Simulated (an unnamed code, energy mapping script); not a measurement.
**Spin model of EuNiGe3 from collinear orders**

Aim: the exchange couplings of EuNiGe3 from the energies of a few collinear orders, and the ordering temperature that they give.

Program: the unnamed code. Level of theory: PBEsol with U = 6 eV on Eu f, ortho-atomic projectors; plane waves, U on orthogonalised atomic orbitals unless named otherwise, collinear spin, no spin–orbit coupling. Results are calculated unless marked as measured.

### Step 1. The structure

It takes space group I4mm (No. 107, tetragonal). Conventional cell: a = 4.332 Å, b = 4.332 Å, c = 9.813 Å, α = 90.00°, β = 90.00°, γ = 90.00°. Eu has 12 Ge at 3.17 to 3.30 Å and 5 Ni at 3.38 to 3.42 Å nearest. Nearest to Ni lie 5 Ge at 2.33 to 2.37 Å and 5 Eu at 3.38 to 3.42 Å. Ge has 2 Ni at 2.37 Å and 6 Ge at 2.70 to 3.06 Å and 4 Eu at 3.24 to 3.30 Å nearest. Nearest to Ge lie 1 Ni at 2.33 Å and 4 Ge at 2.70 Å and 4 Eu at 3.17 Å. Farther neighbours are not listed.

The cell comes from a database of computed structures, and need not be the one that the compound takes in experiment.

The U corrects the self-interaction that lets semilocal functionals spread d and f electrons too far. Its value here is typed, not computed.

### Step 2. Run 1 (parallel; cell A, 10 atoms)

Each cell gets its own parallel run on the same mesh, so that most of the mesh error cancels in the differences.

The input, input.yaml:

```yaml
crystal:
  lattice:
    - [4.33152316, 0.0, 0.0]
    - [2.16576158, -2.16576158, -4.90647987]
    - [2.16576158, 6.49728474, -4.90647987]
  atoms:
    - { symbol: Eu, position: [0.00163299, 0.997550515, 0.999183505], spin: 7.0 }
    - { symbol: Eu, position: [0.00163299, 0.497550515, 0.499183505], spin: 7.0 }
    - { symbol: Ni, position: [0.34593768, 0.48109348, 0.82703116] }
    - { symbol: Ni, position: [0.34593768, 0.98109348, 0.32703116] }
    - { symbol: Ge, position: [0.74737291, 0.628940635, 0.876313545] }
    - { symbol: Ge, position: [0.74737291, 0.128940635, 0.376313545] }
    - { symbol: Ge, position: [0.24737291, 0.378940635, 0.126313545] }
    - { symbol: Ge, position: [0.24737291, 0.878940635, 0.626313545] }
    - { symbol: Ge, position: [0.58318451, 0.125223235, 0.708407745] }
    - { symbol: Ge, position: [0.58318451, 0.625223235, 0.208407745] }
magnetization:
  spin_polarized: true
kpoints:
  mp_grid: { grid: [11, 11, 11] }
hamiltonian:
  xc: pbesol
  hubbard:
    sites:
      - { species: Eu, l: f, u_eff: 6.0 }
      - { site: 0, l: f, u_eff: 6.0, starting_ns: [{ spin: up, occupation_matrix: eu1_major }, { spin: down, occupation_matrix: eu1_minor }] }
      - { site: 1, l: f, u_eff: 6.0, starting_ns: [{ spin: up, occupation_matrix: eu1_major }, { spin: down, occupation_matrix: eu1_minor }] }
    projectors: ortho-atomic
    occupation_matrices:
      eu1_major:
        matrix:
          - [0.991, 0.0, 0.0, 0.0, 0.0, 0.0, 0.0]
          - [0.0, 0.988, 0.0, 0.0, 0.0, -0.004, 0.0]
          - [0.0, 0.0, 0.988, 0.0, 0.0, 0.0, 0.004]
          - [0.0, 0.0, 0.0, 0.99, 0.0, 0.0, 0.0]
          - [0.0, 0.0, 0.0, 0.0, 0.986, 0.0, 0.0]
          - [0.0, -0.004, 0.0, 0.0, 0.0, 0.988, 0.0]
          - [0.0, 0.0, 0.004, 0.0, 0.0, 0.0, 0.988]
      eu1_minor:
        matrix:
          - [0.002, 0.0, 0.0, 0.0, 0.0, 0.0, 0.0]
          - [0.0, 0.002, 0.0, 0.0, 0.0, 0.0, 0.0]
          - [0.0, 0.0, 0.002, 0.0, 0.0, 0.0, 0.0]
          - [0.0, 0.0, 0.0, 0.003, 0.0, 0.0, 0.0]
          - [0.0, 0.0, 0.0, 0.0, 0.002, 0.0, 0.0]
          - [0.0, 0.0, 0.0, 0.0, 0.0, 0.002, 0.0]
          - [0.0, 0.0, 0.0, 0.0, 0.0, 0.0, 0.002]
scf:
  occupations: { method: fermi_dirac, width: 0.1 }
output:
  eigenvalues: true
```

The run is started by

```bash
dft run input.yaml --threads 8 --pin off --max-ram 61440MiB --backend cuda --events-out ev --progress --plain --runs-dir out --max-vram 78GiB
```

Numbers of over 12 decimals in the logs are rounded to 6 here.

The log of the run:

```text
Engine: dft, aarch64-unknown-linux-gnu
Pseudopotentials: kind: paw
Pseudopotential: Eu, paw, valence charge 17, recommended cutoff 420 eV (normal), Eu.paw
Pseudopotential: Ni, paw, valence charge 18, recommended cutoff 420 eV (normal), Ni.paw
Pseudopotential: Ge, paw, valence charge 14, recommended cutoff 420 eV (normal), Ge.paw
Functional definition: PBEsol
  exchange = pbesol_x
  correlation = pbesol_c
[...]
Crystal: 10 atoms, lattice volume = 184.112 Å³
Basis set: ecut = 420 eV, 3569 PW (Γ)
Bands: 101, of which v1, the nominal top of the filled ones, is band 77 counted from 1 (76 counted from 0)
Symmetry: 4 space group operations
Space group: I4mm (ITA 107), of the structure as read, at distance tolerance 5.7e-5 Å
Magnetic group: BNS 107.227 (UNI 887), of the structure as read, at distance tolerance 5.7e-5 Å
k-points: 366 of 1331 (time reversal used)
Non-local potential: Eu, projectors of the file, l = 0: 3, l = 1: 2, l = 2: 2, l = 3: 3
Non-local potential: Ni, projectors of the file, l = 0: 3, l = 1: 2, l = 2: 3, l = 3: 1
Non-local potential: Ge, projectors of the file, l = 0: 2, l = 1: 2, l = 2: 3, l = 3: 1
PAW form: soft (Blöchl's): semilocal exchange-correlation on the pseudo side does not see the compensation charge
PAW frozen core: Eu, regenerated for the run's functional, and the local potential with it (the file was generated under x = pbe(κ = 0.804, μ = 0.219515), c = pbe(β = 0.066725))
PAW frozen core: Ni, regenerated for the run's functional, and the local potential with it (the file was generated under x = pbe(κ = 0.804, μ = 0.219515), c = pbe(β = 0.066725))
PAW frozen core: Ge, regenerated for the run's functional, and the local potential with it (the file was generated under x = pbe(κ = 0.804, μ = 0.219515), c = pbe(β = 0.066725))
PAW one-centre angular grid: Eu, 590 points (default); XC on 64 Gauss nodes
PAW one-centre angular grid: Ni, 590 points (default); XC on 64 Gauss nodes
PAW one-centre angular grid: Ge, 590 points (default); XC on 64 Gauss nodes
Initial density: superposition of atomic densities (chi_scale 0.1, normalization cell)
Starting moments: Σ|m| = 14 μB on 2 of 10 sites
Initial wavefunctions: pseudopotential atomic-orbital guess
[...]
Functional: x = pbesol(κ = 0.804, μ = 0.123457), c = pbesol(β = 0.046)
SCF iter   1: F=—  HF=-54463.692503 eV  |F-HF|=—  |Δ(HF+E_count)|=         —  Δρ=2.17e-1 (↑2.17e-1 ↓1.68e-1)  dr2=2.29e1  dr2_m=5.88e1  M=14.427 μB ∫|m|=14.783 μB  β_m=1.00  ethr=3.10e-3  ⟨swp⟩=5.8  Hψ=249220  notcnv=0  defer=99
preconditioner: auto → Kerker (q_TF=auto, 2.648 Å⁻¹)  [metal: Δε(μ)=0.002 eV  Ē_g=18.083 eV  σ=0.100 eV  W_gap=0.01  n_scr=60 (ndim 8)  ℏωp=31.7 eV  f_vac=0.000  D(μ)=2.95/eV (n_scr^D=18)]
spin=Collinear: Kerker preconditioning applied to the charge; magnetization (m = ρ↑ − ρ↓) channel mixes plain (no charge-response kernel on spin).
SCF iter   2: F=—  HF=-54448.882315 eV  |F-HF|=—  |Δ(HF+E_count)|=    1.48e1  Δρ=4.56e-2 (↑4.56e-2 ↓2.89e-2)  dr2=3.76e0  dr2_m=1.07e0  M=14.073 μB ∫|m|=14.558 μB  β_m=1.00  ethr=3.10e-3  ⟨swp⟩=3.0  Hψ=183331  notcnv=0  defer=7227
[...]
SCF iter  12: F=—  HF=-54464.914385 eV  |F-HF|=—  |Δ(HF+E_count)|=   1.36e-2  Δρ=1.49e-4 (↑1.32e-4 ↓1.49e-4)  dr2=8.30e-5  dr2_m=6.29e-6  M=13.909 μB ∫|m|=14.312 μB  β_m=0.30  ethr=1.16e-7  ⟨swp⟩=2.0  Hψ=123665  notcnv=0  defer=6912
Mixer restart at iter 12: flushing history
spin-set hold released at iteration 12 (settled: charge residual and site-moment steps within their bounds): the magnetisation degrees of freedom join the quasi-Newton model from the next iteration; the mixer history was flushed
SCF iter  13: F=—  HF=-54464.920478 eV  |F-HF|=—  |Δ(HF+E_count)|=   6.09e-3  Δρ=1.29e-4 (↑5.79e-5 ↓1.29e-4)  dr2=2.11e-5  dr2_m=1.06e-5  M=13.909 μB ∫|m|=14.312 μB  β_m=0.65  ethr=5.39e-8  ⟨swp⟩=2.0  Hψ=118663  notcnv=0  defer=6912
SCF iter  14: F=—  HF=-54464.927040 eV  |F-HF|=—  |Δ(HF+E_count)|=   6.56e-3  Δρ=9.39e-4 (↑9.39e-4 ↓8.67e-4)  dr2=4.24e-3  dr2_m=4.24e-5  M=13.907 μB ∫|m|=14.311 μB  β_m=0.44  ethr=1.37e-8  ⟨swp⟩=3.1  Hψ=176839  notcnv=0  defer=6912
[...]
SCF 1 converged in 19 iterations: F = -54464.926659 eV  dr2 = 1.20e-8
[...]
SCF converged after 19 iterations
[...]
electrons in the specified blocks: 13.8680 specified, 13.8651 found
  site 0 (l=f) ↓: largest change of an orbital's occupation 0.0009; electrons 0.0150 specified, 0.0130 found; spectral distance 0.0013
  site 1 (l=f) ↓: largest change of an orbital's occupation 0.0009; electrons 0.0150 specified, 0.0130 found; spectral distance 0.0013
  site 1 (l=f) ↑: largest change of an orbital's occupation 0.0004; electrons 6.9190 specified, 6.9195 found; spectral distance 0.0007
  site 0 (l=f) ↑: largest change of an orbital's occupation 0.0004; electrons 6.9190 specified, 6.9195 found; spectral distance 0.0007
--- Band table (eV; the first three rows and the last of 732) ---
  k-point 0 ↑: bands = ["-89.9915", "-89.9915", "-50.5635", "-50.5634", "-50.5634", "-50.5634", "-50.5084", "-50.5084", "-27.0697", "-27.0664", "-11.4600", "-11.4542", "-11.4404", "-11.4380", "-11.4369", "-11.4367", "-11.4360", "-11.4210", "-11.4043", "-11.3988", "-11.3845", "-11.3560", "-11.3533", "-11.3494", "-11.3444", "-11.3326", "-11.3306", "-11.3229", "-11.3210", "-11.3207", "-11.3204", "-11.3056", "-11.2964",  [...]
  k-point 1 ↑: bands = ["-89.9915", "-89.9915", "-50.5635", "-50.5634", "-50.5634", "-50.5634", "-50.5084", "-50.5084", "-27.0697", "-27.0664", "-11.4600", "-11.4537", "-11.4430", "-11.4380", "-11.4366", "-11.4364", "-11.4333", "-11.4211", "-11.4046", "-11.4029", "-11.3803", "-11.3557", "-11.3530", "-11.3491", "-11.3447", "-11.3335", "-11.3307", "-11.3236", "-11.3216", "-11.3205", "-11.3199", "-11.3058", "-11.2963",  [...]
  k-point 2 ↑: bands = ["-89.9915", "-89.9915", "-50.5635", "-50.5634", "-50.5634", "-50.5634", "-50.5084", "-50.5084", "-27.0695", "-27.0666", "-11.4600", "-11.4521", "-11.4468", "-11.4382", "-11.4364", "-11.4352", "-11.4294", "-11.4214", "-11.4102", "-11.4055", "-11.3727", "-11.3548", "-11.3522", "-11.3482", "-11.3456", "-11.3356", "-11.3314", "-11.3256", "-11.3229", "-11.3208", "-11.3181", "-11.3063", "-11.2959",  [...]
  k-point 365 ↓: bands = ["-90.0203", "-90.0203", "-50.5878", "-50.5877", "-50.5877", "-50.5877", "-50.5452", "-50.5452", "-23.9746", "-23.9702", "-11.4498", "-11.4495", "-11.4464", "-11.4425", "-11.4387", "-11.4364", "-11.4251", "-11.4160", "-11.4057", "-11.3953", "-11.3949", "-11.3841", "-11.3778", "-11.3516", "-11.3483", "-11.3348", "-11.3255", "-11.3227", "-11.3215", "-11.3148", "-11.3144", "-11.3108", "-11.3089" [...]
Occupation matrices written to <dir>
```

The job ended after 27 s (1 × NVIDIA GB200 with 8 threads of Arm Neoverse V2, shared host; peak memory 3.7 GiB).

Reading the cycles: dr2 is the Hartree energy of the density residual (eV), the measure of convergence; HF is the Harris–Foulkes estimate of the energy, which meets the free energy F at convergence.

Spin moment in the sphere by atom:

```tsv
atom	spin moment in the sphere (μB)
Eu1	6.88
Eu2	6.88
Ni3	-0.03
Ni4	-0.03
Ge5	-0.01
Ge6	-0.01
Ge7	-0.01
Ge8	-0.01
Ge9	-0.01
Ge10	-0.01
```

The run ends ferromagnetic.

### Step 3. Order 2: compensated +−, cell A of 10 atoms

This order reverses 2 of the 4 neighbours at 4.33 Å, 4 of the 8 neighbours at 5.78 Å and 4 of the 4 neighbours at 6.13 Å, counted for an average magnetic atom.

input.yaml: that of step 2 with these lines changed.

```diff
@@ -7,3 +7,3 @@
     - { symbol: Eu, position: [0.00163299, 0.997550515, 0.999183505], spin: 7.0 }
-    - { symbol: Eu, position: [0.00163299, 0.497550515, 0.499183505], spin: 7.0 }
+    - { symbol: Eu, position: [0.00163299, 0.497550515, 0.499183505], spin: -7.0 }
     - { symbol: Ni, position: [0.34593768, 0.48109348, 0.82703116] }
@@ -26,3 +26,3 @@
       - { site: 0, l: f, u_eff: 6.0, starting_ns: [{ spin: up, occupation_matrix: eu1_major }, { spin: down, occupation_matrix: eu1_minor }] }
-      - { site: 1, l: f, u_eff: 6.0, starting_ns: [{ spin: up, occupation_matrix: eu1_major }, { spin: down, occupation_matrix: eu1_minor }] }
+      - { site: 1, l: f, u_eff: 6.0, starting_ns: [{ spin: up, occupation_matrix: eu1_minor }, { spin: down, occupation_matrix: eu1_major }] }
     projectors: ortho-atomic
```

The log of the run:

```text
[...]
Crystal: 10 atoms, lattice volume = 184.112 Å³
Basis set: ecut = 420 eV, 3569 PW (Γ)
Bands: 101, of which v1, the nominal top of the filled ones, is band 77 counted from 1 (76 counted from 0)
Symmetry: 2 space group operations
[...]
k-points: 366 of 1331 (time reversal used)
[...]
Starting moments: Σ|m| = 14 μB on 2 of 10 sites
Starting magnetic order: antiferromagnet; a translation exchanges its spin sublattices: spin-degenerate at every k-point
[...]
the translation (0, 0.5, 0.5) carries every atom to within crystal.symmetry.tolerance of an atom of its element with the starting moment reversed, but both spin channels are solved: the dense algebra is the device's
SCF iter   1: F=—  HF=-54463.760677 eV  |F-HF|=—  |Δ(HF+E_count)|=         —  Δρ=1.94e-1 (↑1.94e-1 ↓1.94e-1)  dr2=2.29e1  dr2_m=5.88e1  M=-0.000 μB ∫|m|=14.794 μB  β_m=1.00  ethr=3.10e-3  ⟨swp⟩=5.6  Hψ=251397  notcnv=0  defer=1589
[...]
SCF iter   2: F=—  HF=-54448.873785 eV  |F-HF|=—  |Δ(HF+E_count)|=    1.49e1  Δρ=3.79e-2 (↑3.79e-2 ↓3.79e-2)  dr2=3.71e0  dr2_m=1.07e0  M=-0.000 μB ∫|m|=14.521 μB  β_m=1.00  ethr=3.10e-3  ⟨swp⟩=3.0  Hψ=208152  notcnv=0  defer=8652
[...]
SCF iter  12: F=—  HF=-54464.914628 eV  |F-HF|=—  |Δ(HF+E_count)|=   1.32e-2  Δρ=1.71e-4 (↑1.71e-4 ↓1.71e-4)  dr2=1.29e-4  dr2_m=6.77e-6  M=-0.000 μB ∫|m|=14.269 μB  β_m=0.30  ethr=9.45e-8  ⟨swp⟩=2.0  Hψ=121942  notcnv=0  defer=8644
[...]
SCF 1 converged in 20 iterations: F = -54464.927248 eV  dr2 = 9.95e-9
[...]
SCF converged after 20 iterations
[...]
electrons in the specified blocks: 13.8680 specified, 13.8655 found
[...]
--- Band table (eV; the first three rows and the last of 732) ---
[...]
Occupation matrices written to <dir>
```

The job ended after 27 s (1 × NVIDIA GB200 with 8 threads; peak memory 3.7 GiB).

Spin moment in the sphere by atom:

```tsv
atom	spin moment in the sphere (μB)
Eu1	6.89
Eu2	-6.89
Ni3	0.00
Ni4	0.00
Ge5	0.00
Ge6	0.00
Ge7	0.00
Ge8	0.00
Ge9	0.00
Ge10	0.00
```

The run ends antiferromagnetic, 0.34 meV a magnetic atom below the parallel order of its cell (energies taken at zero occupation width, not the printed F).

### Step 4. Order 3: parallel, cell B of 10 atoms

A new cell needs its own zero of energy.

This run holds the same structure in another cell (b 5.784 → 4.332 Å, c 8.425 → 9.813 Å, α 72.5 → 90.0°, β 75.1 → 90.0°, γ 68.0 → 90.0°).

The input, input.yaml:

```yaml
crystal:
  lattice:
    - [0.0, -4.33152316, 0.0]
    - [-4.33152316, 0.0, 0.0]
    - [0.0, 0.0, -9.81295974]
  atoms:
    - { symbol: Eu, position: [0.5, 0.5, 0.49836701], spin: 7.0 }
    - { symbol: Eu, position: [0.0, 0.0, 0.99836701], spin: 7.0 }
    - { symbol: Ni, position: [0.5, 0.5, 0.15406232] }
    - { symbol: Ni, position: [0.0, 0.0, 0.65406232] }
    - { symbol: Ge, position: [0.5, 0.0, 0.25262709] }
    - { symbol: Ge, position: [0.0, 0.5, 0.75262709] }
    - { symbol: Ge, position: [0.0, 0.5, 0.25262709] }
    - { symbol: Ge, position: [0.5, 0.0, 0.75262709] }
    - { symbol: Ge, position: [0.5, 0.5, 0.91681549] }
    - { symbol: Ge, position: [0.0, 0.0, 0.41681549] }
magnetization:
  spin_polarized: true
kpoints:
  mp_grid: { grid: [10, 10, 5] }
hamiltonian:
  xc: pbesol
  hubbard:
    sites:
      - { species: Eu, l: f, u_eff: 6.0 }
      - { site: 0, l: f, u_eff: 6.0, starting_ns: [{ spin: up, occupation_matrix: eu1_major }, { spin: down, occupation_matrix: eu1_minor }] }
      - { site: 1, l: f, u_eff: 6.0, starting_ns: [{ spin: up, occupation_matrix: eu1_major }, { spin: down, occupation_matrix: eu1_minor }] }
    projectors: ortho-atomic
    occupation_matrices:
      eu1_major:
        matrix:
          - [0.991, 0.0, 0.0, 0.0, 0.0, 0.0, 0.0]
          - [0.0, 0.988, 0.0, 0.0, 0.0, -0.004, 0.0]
          - [0.0, 0.0, 0.988, 0.0, 0.0, 0.0, 0.004]
          - [0.0, 0.0, 0.0, 0.99, 0.0, 0.0, 0.0]
          - [0.0, 0.0, 0.0, 0.0, 0.986, 0.0, 0.0]
          - [0.0, -0.004, 0.0, 0.0, 0.0, 0.988, 0.0]
          - [0.0, 0.0, 0.004, 0.0, 0.0, 0.0, 0.988]
      eu1_minor:
        matrix:
          - [0.002, 0.0, 0.0, 0.0, 0.0, 0.0, 0.0]
          - [0.0, 0.002, 0.0, 0.0, 0.0, 0.0, 0.0]
          - [0.0, 0.0, 0.002, 0.0, 0.0, 0.0, 0.0]
          - [0.0, 0.0, 0.0, 0.003, 0.0, 0.0, 0.0]
          - [0.0, 0.0, 0.0, 0.0, 0.002, 0.0, 0.0]
          - [0.0, 0.0, 0.0, 0.0, 0.0, 0.002, 0.0]
          - [0.0, 0.0, 0.0, 0.0, 0.0, 0.0, 0.002]
scf:
  occupations: { method: fermi_dirac, width: 0.1 }
output:
  eigenvalues: true
```

The log of the run:

```text
[...]
Crystal: 10 atoms, lattice volume = 184.112 Å³
Basis set: ecut = 420 eV, 3569 PW (Γ)
Bands: 101, of which v1, the nominal top of the filled ones, is band 77 counted from 1 (76 counted from 0)
Symmetry: 16 space group operations
[...]
k-points: 63 of 500 (time reversal used)
[...]
Starting moments: Σ|m| = 14 μB on 2 of 10 sites
[...]
SCF iter  14: F=—  HF=-54464.925655 eV  |F-HF|=—  |Δ(HF+E_count)|=   6.37e-3  Δρ=6.80e-4 (↑6.80e-4 ↓6.04e-4)  dr2=2.08e-3  dr2_m=4.26e-5  M=13.905 μB ∫|m|=14.313 μB  β_m=0.46  ethr=1.26e-8  ⟨swp⟩=3.0  Hψ=30369  notcnv=0  defer=1126
[...]
SCF 1 converged in 19 iterations: F = -54464.925462 eV  dr2 = 1.35e-8
[...]
SCF converged after 19 iterations
[...]
electrons in the specified blocks: 13.8680 specified, 13.8650 found
[...]
--- Band table (eV; the first three rows and the last of 126) ---
[...]
Occupation matrices written to <dir>
```

Wall time 3.5 s (1 × NVIDIA GB200 with 8 threads); peak memory 1.6 GiB.

The run ends ferromagnetic. For each magnetic atom its energy differs from the parallel run of the first cell by 1.15 meV, an error that one common reference would have brought in.

### Step 5. Order 4: compensated +−, cell B of 10 atoms

This order reverses 0 of the 4 neighbours at 4.33 Å, 8 of the 8 neighbours at 5.78 Å and 0 of the 4 neighbours at 6.13 Å, counted for an average magnetic atom.

input.yaml: that of step 4 with these lines changed.

```diff
@@ -7,3 +7,3 @@
     - { symbol: Eu, position: [0.5, 0.5, 0.49836701], spin: 7.0 }
-    - { symbol: Eu, position: [0.0, 0.0, 0.99836701], spin: 7.0 }
+    - { symbol: Eu, position: [0.0, 0.0, 0.99836701], spin: -7.0 }
     - { symbol: Ni, position: [0.5, 0.5, 0.15406232] }
@@ -26,3 +26,3 @@
       - { site: 0, l: f, u_eff: 6.0, starting_ns: [{ spin: up, occupation_matrix: eu1_major }, { spin: down, occupation_matrix: eu1_minor }] }
-      - { site: 1, l: f, u_eff: 6.0, starting_ns: [{ spin: up, occupation_matrix: eu1_major }, { spin: down, occupation_matrix: eu1_minor }] }
+      - { site: 1, l: f, u_eff: 6.0, starting_ns: [{ spin: up, occupation_matrix: eu1_minor }, { spin: down, occupation_matrix: eu1_major }] }
     projectors: ortho-atomic
```

The log of the run:

```text
[...]
Crystal: 10 atoms, lattice volume = 184.112 Å³
Basis set: ecut = 420 eV, 3569 PW (Γ)
Bands: 101, of which v1, the nominal top of the filled ones, is band 77 counted from 1 (76 counted from 0)
Symmetry: 8 space group operations
[...]
k-points: 63 of 500 (time reversal used)
[...]
Starting moments: Σ|m| = 14 μB on 2 of 10 sites
[...]
SCF 1 converged in 20 iterations: F = -54464.928158 eV  dr2 = 1.94e-8
[...]
SCF converged after 20 iterations
[...]
electrons in the specified blocks: 13.8680 specified, 13.8648 found
[...]
--- Band table (eV; the first three rows and the last of 126) ---
[...]
Occupation matrices written to <dir>
```

Wall time 3.1 s (1 × NVIDIA GB200 with 8 threads); peak memory 1.6 GiB; 9 s of CPU time.

The run ends antiferromagnetic, 1.55 meV a magnetic atom below the parallel order of its cell (energies taken at zero occupation width, not the printed F).

(Part 1 of 2 ends here.)

[Logs and program files are shortened in this print: banners, set-up blocks, solver, clock and traceback lines can be left out without a mark of their own.]

[Logs are printed without paths, hosts, clocks, repeated set-up lines and the standing remarks that a program may print on its own settings, such as how far it seeks lower states.]

[Hosts, paths, dates, database ids (printed as entryN), source tags and the programs' standing remarks are cut or masked in the printed files.]

[Where a cell is said to come from a database of computed structures, the database is the Materials Project.]
